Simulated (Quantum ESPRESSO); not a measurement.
# N K ELNES/XANES of Sc3InN (Pm-3m) from DFT, part 2 of 4

What does one-electron theory with a core hole give for the N K edge of Sc3InN (Pm-3m)?

Quantum ESPRESSO 7.5; X-ray absorption near-edge structure, plane-wave PAW PBEsol, one-electron final states by a Lanczos continued fraction.

So far. Step 2 (Ground state of the crystal): The mesh shows no gap, so the system is treated as a metal and the core electron is put at the Fermi level (neutral cell). Step 3 (Spectrum without a core hole, N atom 5): Main maxima below 24 eV (height): 1.2 eV (1.22), 3.2 eV (1.56), 4.0 eV (1.62), 5.2 eV (1.65), 7.5 eV (1.65) and 12.0 eV (1.30).

**6. The atom with a core hole**

Level of this step: all-electron atom with a core hole and its PAW potential, PBEsol, scalar-relativistic (Quantum ESPRESSO).

The final state has one core electron fewer, so a PAW data set is made for an atom with that hole.

Contents of N.pbesol-n-kjpaw-1sch.ld1.in:

```
&input
   title='N', zed=7., rel=1, iswitch=3, dft='PBESOL',
   config='1s1 2s2 2p4'
/
&inputp
   file_pseudopw='N.pbesol-n-kjpaw-1sch.UPF', author='',
   lpaw=.true.,
   pseudotype=3,
   lloc=-1,
   rcloc=1.2,
   which_augfun='PSQ',
   rmatch_augfun_nc=.true.,
   nlcc=.true.,
   new_core_ps=.true.,
   rcore=0.7,
   tm=.true.,
   zval=6,
   lgipaw_reconstruction=.true., use_paw_as_gipaw=.true.
/
4
2S  1  0  2.00  0.00  1.00  1.30  0.0
2S  1  0  0.00  2.00  1.00  1.30  0.0
2P  2  1  4.00  0.00  0.90  1.35  0.0
2P  2  1  0.00  0.05  0.90  1.35  0.0
```

Command:

```sh
$ ld1.x < N.pbesol-n-kjpaw-1sch.ld1.in > N.pbesol-n-kjpaw-1sch.ld1.out
```

The log of the run:

```text
     [... banner and references ...]
PAW data will be used for GIPAW calculation
     --------------------------- All-electron run ----------------------------

     N
     scalar relativistic calculation

     atomic number is  7.00
     dft =PBESOL   lsd =0 sic =0 latt =0  beta=0.20 tr2=1.0E-14
     Exchange-correlation= PBESOL
                           (   1   4  10   8   0   0   0)
     mesh =1085 r(mesh) =  99.89202 a.u. xmin = -7.00 dx = 0.01250
     1 Ry =  13.60569312 eV, c = 137.03599908

     n l     nl                  e(Ry)          e(Ha)          e(eV)
     1 0     1S 1( 1.00)       -32.0297       -16.0148      -435.7861
     2 0     2S 1( 2.00)        -1.5392        -0.7696       -20.9421
     2 1     2P 1( 4.00)        -0.6977        -0.3489        -9.4928

     final scf error:  9.0E-15 reached in  33 iterations

     Etot =     -78.971841 Ry,     -39.485920 Ha,   -1074.466628 eV

     Ekin =      78.641740 Ry,      39.320870 Ha,    1069.975377 eV
     Encl =    -191.623676 Ry,     -95.811838 Ha,   -2607.172935 eV
     Eh   =      44.072179 Ry,      22.036089 Ha,     599.632538 eV
     Exc  =     -10.062083 Ry,      -5.031041 Ha,    -136.901608 eV

     normalization and overlap integrals

     s(1S/1S) =  1.000000  <r> =   0.2207  <r2> =    0.0655  r(max) =   0.1447
     s(1S/2S) = -0.000185
     s(2S/2S) =  1.000000  <r> =   1.2197  <r2> =    1.8101  r(max) =   0.9315
     s(2P/2P) =  1.000000  <r> =   1.2536  <r2> =    2.0792  r(max) =   0.8221

     ------------------------ End of All-electron run ------------------------

     --------------------- Generating PAW atomic setup --------------------

      Generating local potential from pseudized AE potential:
      Matching radius rcloc =   1.2000

[...]
(   1   4  10   8   0   0   0)
     mesh =1085 r(mesh) =  99.89202 a.u. xmin = -7.00 dx = 0.01250
     1 Ry =  13.60569312 eV, c = 137.03599908

     n l     nl                  e(Ry)          e(Ha)          e(eV)
[...]
final scf error:  9.0E-15 reached in  33 iterations

     Etot =     -78.971841 Ry,     -39.485920 Ha,   -1074.466628 eV

     Ekin =      78.641740 Ry,      39.320870 Ha,    1069.975377 eV
     Encl =    -191.623676 Ry,     -95.811838 Ha,   -2607.172935 eV
     Eh   =      44.072179 Ry,      22.036089 Ha,     599.632538 eV
     Exc  =     -10.062083 Ry,      -5.031041 Ha,    -136.901608 eV

     normalization and overlap integrals

     s(1S/1S) =  1.000000  <r> =   0.2207  <r2> =    0.0655  r(max) =   0.1447
     s(1S/2S) = -0.000185
     s(2S/2S) =  1.000000  <r> =   1.2197  <r2> =    1.8101  r(max) =   0.9315
     s(2P/2P) =  1.000000  <r> =   1.2536  <r2> =    2.0792  r(max) =   0.8221

     ------------------------ End of All-electron run ------------------------

     ---------------------- Testing the pseudopotential ----------------------

     N
     scalar relativistic calculation

     atomic number is  7.00   valence charge is  6.00
     dft = SLA  PW   PSX  PSC   lsd =0 sic =0 latt =0  beta=0.20 tr2=1.0E-14
     mesh =1085 r(mesh) =  99.89202 xmin = -7.00 dx = 0.01250

     n l     nl             e AE (Ry)        e PS (Ry)    De AE-PS (Ry)
     1 0     2S   1( 2.00)       -1.53922       -1.53922        0.00001
     2 1     2P   1( 4.00)       -0.69771       -0.69771        0.00001

     eps = 5.5E-15  iter =  4

     Etot =     -78.971841 Ry,     -39.485920 Ha,   -1074.466628 eV
     Etotps =   -34.237160 Ry,     -17.118580 Ha,    -465.820288 eV

     Ekin =      31.556630 Ry,      15.778315 Ha,     429.349818 eV
     Encl =     -82.564610 Ry,     -41.282305 Ha,   -1123.348749 eV
     Ehrt =      26.832899 Ry,      13.416450 Ha,     365.080195 eV
     Ecxc =     -10.062078 Ry,      -5.031039 Ha,    -136.901552 eV
     (Ecc =      -0.154364 Ry,      -0.077182 Ha,      -2.100230 eV)

     ---------------------- End of pseudopotential test ----------------------
```

The job ended after 0.66 s (1 MPI rank of Arm Neoverse V2, shared host; peak memory 0.12 GiB).

Removing the core electron and adding it to the valence shell costs the free atom 401.5 eV.

**7. Supercell with XCH, N atom 5**

The holes are 6.3 Å apart. The excited electron is kept in the cell, where it fills the lowest empty states and screens the hole.

Contents of scf.in:

```
&control
   calculation='scf', prefix='x', pseudo_dir='../pp', outdir='tmp', tprnfor=.true.
/
&system
   ibrav=0, nat=10, ntyp=4, nbnd=64
   ecutwfc=50, ecutrho=450
   occupations='smearing', smearing='mv', degauss=0.015
/
&electrons
   conv_thr=1.0e-07, electron_maxstep=120
   mixing_beta=0.5
/
ATOMIC_SPECIES
In 1.0 In.pbesol-dn-kjpaw.UPF
Sc 1.0 Sc.pbesol-spn-kjpaw.UPF
N0 1.0 N.pbesol-n-kjpaw-1sch.UPF
N 1.0 N.pbesol-n-kjpaw.UPF
CELL_PARAMETERS angstrom
  4.44820000 0.00000000 4.44820000
  0.00000000 4.44820000 4.44820000
  0.00000000 -4.44820000 4.44820000
ATOMIC_POSITIONS crystal
In   0.00000000 0.00000000 0.00000000
In   0.00000000 0.50000000 0.50000000
Sc   0.50000000 0.00000000 0.00000000
Sc   0.50000000 0.50000000 0.50000000
Sc   0.00000000 0.50000000 0.00000000
Sc   0.00000000 0.00000000 0.50000000
Sc   0.50000000 0.00000000 0.50000000
Sc   0.50000000 0.50000000 0.00000000
N0   0.50000000 0.25000000 0.75000000
N    0.50000000 0.75000000 0.25000000
K_POINTS automatic
6 6 6 0 0 0
```

Command:

```sh
$ OMP_NUM_THREADS=1 mpirun --oversubscribe --bind-to none -np 4 pw.x -nk 4 -in scf.in > scf.out
```

The log of the run:

```text
     [... banner and references ...]
[banner, memory and clock lines left out]
using ibrav=0 with symmetry is DISCOURAGED, use correct ibrav instead

     G-vector sticks info

     bravais-lattice index     =            0
     lattice parameter (alat)  =      11.8877  a.u.
     unit-cell volume          =    1187.8990 (a.u.)^3
     number of atoms/cell      =           10
     number of atomic types    =            4
     number of electrons       =       103.00
     number of Kohn-Sham states=           64
     kinetic-energy cutoff     =      50.0000  Ry
     charge density cutoff     =     450.0000  Ry
     scf convergence threshold =      1.0E-07
     mixing beta               =       0.5000
     number of iterations used =            8  plain     mixing
     Exchange-correlation= SLA  PW   PSX  PSC
                           (   1   4  10   8   0   0   0)

     celldm(1)=  11.887709  celldm(2)=   0.000000  celldm(3)=   0.000000
     celldm(4)=   0.000000  celldm(5)=   0.000000  celldm(6)=   0.000000

     crystal axes: (cart. coord. in units of alat)
               a(1) = (   0.707107   0.000000   0.707107 )
               a(2) = (   0.000000   0.707107   0.707107 )
               a(3) = (   0.000000  -0.707107   0.707107 )

     reciprocal axes: (cart. coord. in units 2 pi/alat)
               b(1) = (  1.414214  0.000000 -0.000000 )
               b(2) = ( -0.707107  0.707107  0.707107 )
               b(3) = ( -0.707107 -0.707107  0.707107 )

     PseudoPot. #1 for In:     Pseudo is Projector augmented-wave + core cor, Zval = 13.0

     PseudoPot. #2 for Sc:     Pseudo is Projector augmented-wave + core cor, Zval = 11.0

[...]
iteration # 13     ecut=    50.00 Ry     beta= 0.50
     Davidson diagonalization with overlap
     ethr =  1.95E-09,  avg # of iterations =  8.0

     End of self-consistent calculation

          k = 0.0000 0.0000 0.0000 (  7119 PWs)   bands (ev):

   -37.1755 -37.1043 -37.1043 -37.1043 -37.0702 -37.0702 -16.4559 -16.1158
   -16.1158 -16.1158 -16.0462 -16.0462 -16.0462 -15.8300 -15.8300 -15.8300
   -15.6998 -15.6998 -15.6998 -15.6979 -15.6979 -15.6979 -15.6927 -15.6927
[...]
11.2817  11.5600  11.5600  11.5600  12.5678  12.5678  12.5678  13.3677
    13.3677  13.3678  13.4158  13.4159  13.4159  14.4752  14.4752  14.4753

     [... bands of 15 further k-points ...]

     the Fermi energy is    12.3297 ev

!    total energy              =   -1805.06543001 Ry
     total all-electron energy =    -32865.715309 Ry
     estimated scf accuracy    <       0.00000005 Ry
     smearing contrib. (-TS)   =      -0.00078491 Ry
     internal energy E=F+TS    =   -1805.06464510 Ry

     The total energy is F=E-TS. E is the sum of the following terms:
     one-electron contribution =    -243.69435574 Ry
     hartree contribution      =     180.28885225 Ry
     xc contribution           =    -208.88165617 Ry
     ewald contribution        =    -634.77514680 Ry
     one-center paw contrib.   =    -898.00233865 Ry

     convergence has been achieved in  13 iterations

     Forces acting on atoms (cartesian axes, Ry/au):

     atom    1 type  1   force =    -0.00000000   -0.00000000    0.00000000
     atom    2 type  1   force =     0.00000000    0.00000000   -0.00000000
     atom    3 type  2   force =    -0.00000000   -0.01660965    0.00000000
[...]
atom    9 type  3   force =     0.00000000    0.00000000   -0.00000000
     atom   10 type  4   force =    -0.00000000   -0.00000000   -0.00000000

     Total force =     0.040685     Total SCF correction =     0.000809

     XML data file, charge density, pseudopotentials, collected wavefunctions
```

Run time: 95 s. Hardware: 4 MPI ranks; peak memory 0.36 GiB.

Energy with the hole: -447160.837 eV, cores included.

**8. Spectrum with XCH, N atom 5**

The Lanczos recursion gives the spectrum without computing empty bands; each polarisation needs a run of its own on the full k mesh. xe0 is set between filled and empty states, and states below it are cut, here at the Fermi level, which holds the excited electron. The file of filecore holds the core orbital, taken from the hole-free data set.

Contents of xspectra.in:

```
&input_xspectra
   calculation='xanes_dipole', edge='K'
   prefix='x', outdir='tmp', xiabs=3, xe0=12.3297
   xonly_plot=.false., x_save_file='xanes.sav'
   xniter=3000, xcheck_conv=20, xerror=0.005
   xcoordcrys=.false., xepsilon(1)=1, xepsilon(2)=0, xepsilon(3)=0
/
&plot
   xnepoint=413, xemin=-10, xemax=45, terminator=.true., cut_occ_states=.true.
   xgamma=0.4
/
&pseudos
   filecore='../N.wfc'
/
&cut_occ
   cut_desmooth=0.1, cut_stepl=0.05, cut_stepu=0.05, cut_ierror=1e-5
/
7 7 7 0 0 0
```

Command:

```sh
$ OMP_NUM_THREADS=1 mpirun --oversubscribe --bind-to none -np 4 xspectra.x -nk 4 -in xspectra.in > xspectra.out
```

The log of the run:

```text
     [... banner and references ...]
Reading input_file

     calculation: xanes_dipole

     xepsilon  [cartesian coordinates]:   1.000000   0.000000   0.000000

     xonly_plot: FALSE
        => complete calculation: Lanczos + spectrum plot

     filecore (core-wavefunction file): ../N.wfc

     main plot parameters:
        cut_occ_states: TRUE
        gamma_mode:  constant
        -> using xgamma [eV]:  0.40
        xemin [eV]: -10.00
        xemax [eV]:  45.00
        xnepoint:  413
        xe0 [eV]:  12.329700 (energy zero read in input file)

     WARNING: variable ef_r is obsolete

                      Reading SCF save directory: x.save

     tmp/x.save/

     Exchange-correlation= PBESOL
                           (   1   4  10   8   0   0   0)

     G-vector sticks info

                           Getting the Fermi energy

     From SCF save directory:
        ehomo [eV]:   12.6691 (highest occupied level)
        elumo [eV]:   12.7062 (lowest occupied level)
        ef    [eV]:   12.6691

     -> ef (in eV) will be written in x_save_file

                           Energy zero of the spectrum

     -> ef will NOT be used as energy zero of the spectrum
       (because xe0 read in input file)

     G-vector sticks info

     bravais-lattice index     =            0
     lattice parameter (alat)  =      11.8877  a.u.
     unit-cell volume          =    1187.8990 (a.u.)^3
     number of atoms/cell      =           10
     number of atomic types    =            4
     number of electrons       =       103.00
     number of Kohn-Sham states=           64
     kinetic-energy cutoff     =      50.0000  Ry
     charge density cutoff     =     450.0000  Ry
     Exchange-correlation= PBESOL
                           (   1   4  10   8   0   0   0)

     celldm(1)=  11.887709  celldm(2)=   0.000000  celldm(3)=   0.000000
     celldm(4)=   0.000000  celldm(5)=   0.000000  celldm(6)=   0.000000

     crystal axes: (cart. coord. in units of alat)
               a(1) = (   0.707107   0.000000   0.707107 )
               a(2) = (   0.000000   0.707107   0.707107 )
               a(3) = (   0.000000  -0.707107   0.707107 )

     reciprocal axes: (cart. coord. in units 2 pi/alat)
               b(1) = (  1.414214  0.000000 -0.000000 )
               b(2) = ( -0.707107  0.707107  0.707107 )
               b(3) = ( -0.707107 -0.707107  0.707107 )

     PseudoPot. #1 for In:     Pseudo is Projector augmented-wave + core cor, Zval = 13.0

     PseudoPot. #2 for Sc:     Pseudo is Projector augmented-wave + core cor, Zval = 11.0

     ../pp/N.pbesol-n-kjpaw-1sch.UPF
     Pseudo is Projector augmented-wave + core cor, Zval =  6.0
     Shape of augmentation charge: PSQ
     Using radial grid of 1085 points,  4 beta functions with:
                l(1) =   0
                l(2) =   0
                l(3) =   1
                l(4) =   1
     Q(r) pseudized with 0 coefficients

     ../pp/N.pbesol-n-kjpaw.UPF
     Pseudo is Projector augmented-wave + core cor, Zval =  5.0
     Shape of augmentation charge: PSQ
     Using radial grid of 1085 points,  4 beta functions with:
                l(1) =   0
                l(2) =   0
                l(3) =   1
                l(4) =   1
     Q(r) pseudized with 0 coefficients

     atomic species   valence    mass     pseudopotential
     In               13.00     1.00000     In( 1.00)
     Sc               11.00     1.00000     Sc( 1.00)
     N0                6.00     1.00000     N ( 1.00)
     N                 5.00     1.00000     N ( 1.00)

     48 Sym. Ops., with inversion, found

   Cartesian axes

     site n.     atom                  positions (alat units)
         1        In     tau(   1) = (   0.0000000   0.0000000   0.0000000  )
         2        In     tau(   2) = (   0.0000000   0.0000000   0.7071068  )
         3        Sc     tau(   3) = (   0.3535534   0.0000000   0.3535534  )
         4        Sc     tau(   4) = (   0.3535534   0.0000000   1.0606602  )
         5        Sc     tau(   5) = (   0.0000000   0.3535534   0.3535534  )
         6        Sc     tau(   6) = (   0.0000000  -0.3535534   0.3535534  )
         7        Sc     tau(   7) = (   0.3535534  -0.3535534   0.7071068  )
         8        Sc     tau(   8) = (   0.3535534   0.3535534   0.7071068  )
         9        N0     tau(   9) = (   0.3535534  -0.3535534   1.0606602  )
        10        N      tau(  10) = (   0.3535534   0.3535534   1.0606602  )

     number of k points=   343  Marzari-Vanderbilt smearing, width (Ry)=  0.0150

     Number of k-points >= 100: set verbosity='high' to print them.

     Dense  grid:   191633 G-vectors     FFT dimensions: (  81,  90,  90)

     Smooth grid:    56833 G-vectors     FFT dimensions: (  54,  54,  54)

     The potential is recalculated from file :
     tmp/x.save/charge-density

     Starting wfcs are   86 atomic wfcs
     Checking if some PAW data can be deallocated...

               Reading core wavefunction file for the absorbing atom

     ../N.wfc successfully read

                              Attributing the PAW radii
                     for the absorbing atom [units: Bohr radius]

        PAW proj 1: r_paw(l= 0)= 1.95  (1.5*r_cut)
        PAW proj 2: r_paw(l= 0)= 1.95  (1.5*r_cut)
        PAW proj 3: r_paw(l= 1)= 2.03  (1.5*r_cut)
        PAW proj 4: r_paw(l= 1)= 2.03  (1.5*r_cut)

        NB: The calculation will not necessary use all these r_paw values.
            - For a edge in the electric-dipole approximation,
              only the r_paw(l=1) values are used.
            - For a K edge in the electric-quadrupole approximation,
              only the r_paw(l=2) values are used.

            - For a L2 or L3 edge in the electric-quadrupole approximation,

              all projectors (s, p and d) are used.

                          Starting XANES calculation
                     in the electric dipole approximation

     Method of calculation based on the Lanczos recursion algorithm
        - STEP 1: Construction of a kpoint-dependent Lanczos basis,
          in which the Hamiltonian is tridiagonal (each 'iter'
          corresponds to the calculation of one more Lanczos vector)
        - STEP 2: Calculation of the cross-section as a continued fraction
          averaged over the k-points.

     ... Begin STEP 1 ...

        Radial transition matrix element(s) used in the calculation of the
        initial vector of the Lanczos basis (|tilde{phi}_abs> normalized)
        | For PAW proj. (l=1) #1: radial matrix element =   0.183497983
        | For PAW proj. (l=1) #2: radial matrix element =   0.221519758

NB: the    86 k-point are not all listed below because npool=  4
        |-------------------------------------------------------------
        ! k-point #     1:  ( 0.0000,  0.0000,  0.0000),  0.0058,   1
        |-------------------------------------------------------------
 okvan= T
        |   Norm of the initial Lanczos vector: 0.14715880E+00
        |   Estimated error at iter     20:   1.00706268
        |   Estimated error at iter     40:   0.68553645
        |   Estimated error at iter     60:   0.38534850
        |   Estimated error at iter     80:   0.12343888
        |   Estimated error at iter    100:   0.16960824
[...]
!   => CONVERGED at iter    160 with error=  0.00044590
        |-------------------------------------------------------------
        ! k-point #     2:  (-0.1010, -0.1010,  0.1010),  0.0058,   1
        |-------------------------------------------------------------
 okvan= T
        |   Norm of the initial Lanczos vector: 0.14715987E+00
[...]
!   => CONVERGED at iter    380 with error=  0.00472525
        |-------------------------------------------------------------
     [... 83 further k-points ...]
        ! k-point #    86:  (-0.4041,  0.4041,  0.6061),  0.0058,   1
        |-------------------------------------------------------------
 okvan= T
        |   Norm of the initial Lanczos vector: 0.14715876E+00
[...]
|   Estimated error at iter    440:   0.00619915
        |   Estimated error at iter    460:   0.00629632
        |   Estimated error at iter    480:   0.00794348
        !   => CONVERGED at iter    500 with error=  0.00450343

     Results of STEP 1 successfully written in x_save_file
     x_save_file name:
     ->  xanes.sav
     x_save_file version:  2

     ... End STEP 1 ...

     ... Begin STEP 2 ...

     The spectrum is calculated using the following parameters:
        xe0 [eV]:   12.3297
        the occupied states are elimintate from the spectrum
        xemin [eV]: -10.00
        xemax [eV]:  45.00
        xnepoint:  413
        constant broadening parameter [eV]:    0.400
        Core level energy [eV]:  -409.9
         (from electron binding energy of neutral atoms in X-ray data booklet)

     Cross-section successfully written in xanes.dat

     ... End STEP 2 ...

                                END JOB XSpectra
```

Elapsed: 6.2 min, on 4 MPI ranks; peak memory 0.27 GiB; 25 min of CPU time.

The N K spectrum, N atom 5, excited-electron core hole (neutral cell) (energy from the energy zero of the input (xe0, at the border of filled and empty states); intensity scaled to a mean of 1 over the first 20 eV; the points at xe0, where the cut of filled states can leave a spike, are interpolated):

| E (eV) | intensity |
| --- | --- |
| -2.0 | 0.08 |
| -1.0 | 0.15 |
| 0.0 | 0.65 |
| 1.0 | 1.44 |
| 2.0 | 1.23 |
| 3.0 | 1.78 |
| 4.0 | 1.46 |
| 5.0 | 1.59 |
| 6.0 | 1.37 |
| 7.0 | 1.45 |
| 8.0 | 1.02 |
| 9.0 | 0.68 |
| 10.0 | 0.76 |
| 11.0 | 1.08 |
| 12.0 | 1.10 |
| 13.0 | 0.64 |
| 14.0 | 0.42 |
| 15.0 | 0.41 |
| 16.0 | 0.61 |
| 17.0 | 0.75 |
| 18.0 | 0.81 |
| 19.0 | 0.55 |
| 20.0 | 0.87 |
| 21.0 | 0.81 |
| 22.0 | 0.77 |
| 23.0 | 0.75 |
| 24.0 | 0.70 |
| 25.0 | 0.78 |
| 26.0 | 0.84 |
| 27.0 | 0.85 |
| 28.0 | 0.82 |
| 29.0 | 0.56 |
| 30.0 | 0.60 |
| 31.0 | 0.78 |
| 32.0 | 0.63 |

Main maxima below 24 eV (height): 0.8 eV (1.50), 3.5 eV (2.04), 5.0 eV (1.60), 7.0 eV (1.46), 11.6 eV (1.17) and 20.3 eV (1.02). 

The total-energy difference is 402.43 eV. One term is added: -7.82 eV, since the hole is spin-paired here and a spin-polarised one costs that much less in the free atom (computed apart). The photon energy is then 394.61 eV. The functional leaves an error in such absolute values: in the free atom PBEsol prices this hole 1.8 eV below PBE (computed apart), and PBE is itself good to a few eV.

[end of part 2 of 4]

[Banner, clock and machine lines of the logs are left out without a mark of their own.]

[Logs are printed without paths, hosts, clocks, repeated set-up lines and the standing remarks that a program may print on its own settings, such as how far it seeks lower states.]

[Hosts, paths, dates, database ids (printed as entryN), source tags and the programs' standing remarks are cut or masked in the printed files.]

[Lists of maxima count a maximum above −3 eV only where it reaches 4 % of the highest in the window and stands out from its surroundings by 2 % of it (1.5 % where it reaches 55 %); shoulders and weaker maxima are passed over, and of the rest the first, up to two pre-edge ones and the few strongest are named.]
